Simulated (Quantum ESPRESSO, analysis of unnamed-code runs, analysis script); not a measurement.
Records of electronic-structure calculations. Some values are withheld and marked by numbers in brackets.

## Li2O (Fm-3m):V_O, transition levels from a 81-atom cell (Quantum ESPRESSO)

The cell holds 80 atoms: 54 Li and 26 O. Cell: a = 9.685 Å, b = 9.685 Å, c = 9.685 Å, α = 60.0°, β = 60.0°, γ = 60.0°. It derives from Li2O (space group Fm-3m). Nearest the centre at fractional (0.667, 0.333, 0.667): Li40 at 2.28 Å, Li62 at 2.28 Å, Li34 at 2.29 Å, Li68 at 2.29 Å, Li44 at 2.29 Å, Li31 at 2.29 Å, Li58 at 2.30 Å, Li71 at 2.31 Å. The cell carries charge +2.

- method: Quantum ESPRESSO plane-wave DFT, PBEsol, GBRV 1.5 PBEsol potentials; relaxation of all atoms of a defect supercell at fixed charge in a uniform background (and 2 further levels or steps)
- program: Quantum ESPRESSO 7.5 and analysis script
- settings of one run: k points one point (1/4, 1/4, 1/4), cutoff 544.228 eV, 162 bands, potential files Li: li_pbesol_v1.4.uspp.F.UPF, O: o_pbesol_v1.2.uspp.F.UPF, valence Li: 3.0, O: 6.0 e, potential kinds Li: us, O: us, strain -0.0035 linear, eps taken at zero strain, pp set GBRV 1.5 PBEsol, ecut scale 0.9, cell from relaxed with Quantum ESPRESSO at this level in an earlier run
- cost: 3 runs, 5.9 min in all on 4 MPI ranks of Arm Neoverse V2, shared host (the runs of this entry)
- notes: The cell carries charge +2 in a uniform background. Limits: one k-point off the zone centre stands for the whole zone; PBEsol makes the gap too small and tends to spread out bound carriers.
- gap of the host: [1]
- level (plus 2/plus 1): 1.22 eV above the valence top
- level (plus 1/0): 2.53 eV above the valence top
- formation energy at charge plus 2, Fermi level at the valence top, the exchanged atoms from their elements: 2.89 eV
- formation energy at charge plus 1, Fermi level at the valence top, the exchanged atoms from their elements: 4.11 eV
- formation energy at charge 0, Fermi level at the valence top, the exchanged atoms from their elements: 6.64 eV

Q: Give the missing entries.

[1] gap of the host (Li2O): 4.91 eV. With Quantum ESPRESSO, V_O has (+2/+1) at 1.22 and (+1/0) at 2.53 eV above the valence top, in a gap of 4.91 eV (charges 0 to +2 were run).

[Hosts, paths, dates, database ids (printed as entryN), source tags and the programs' standing remarks are cut or masked in the printed files.]
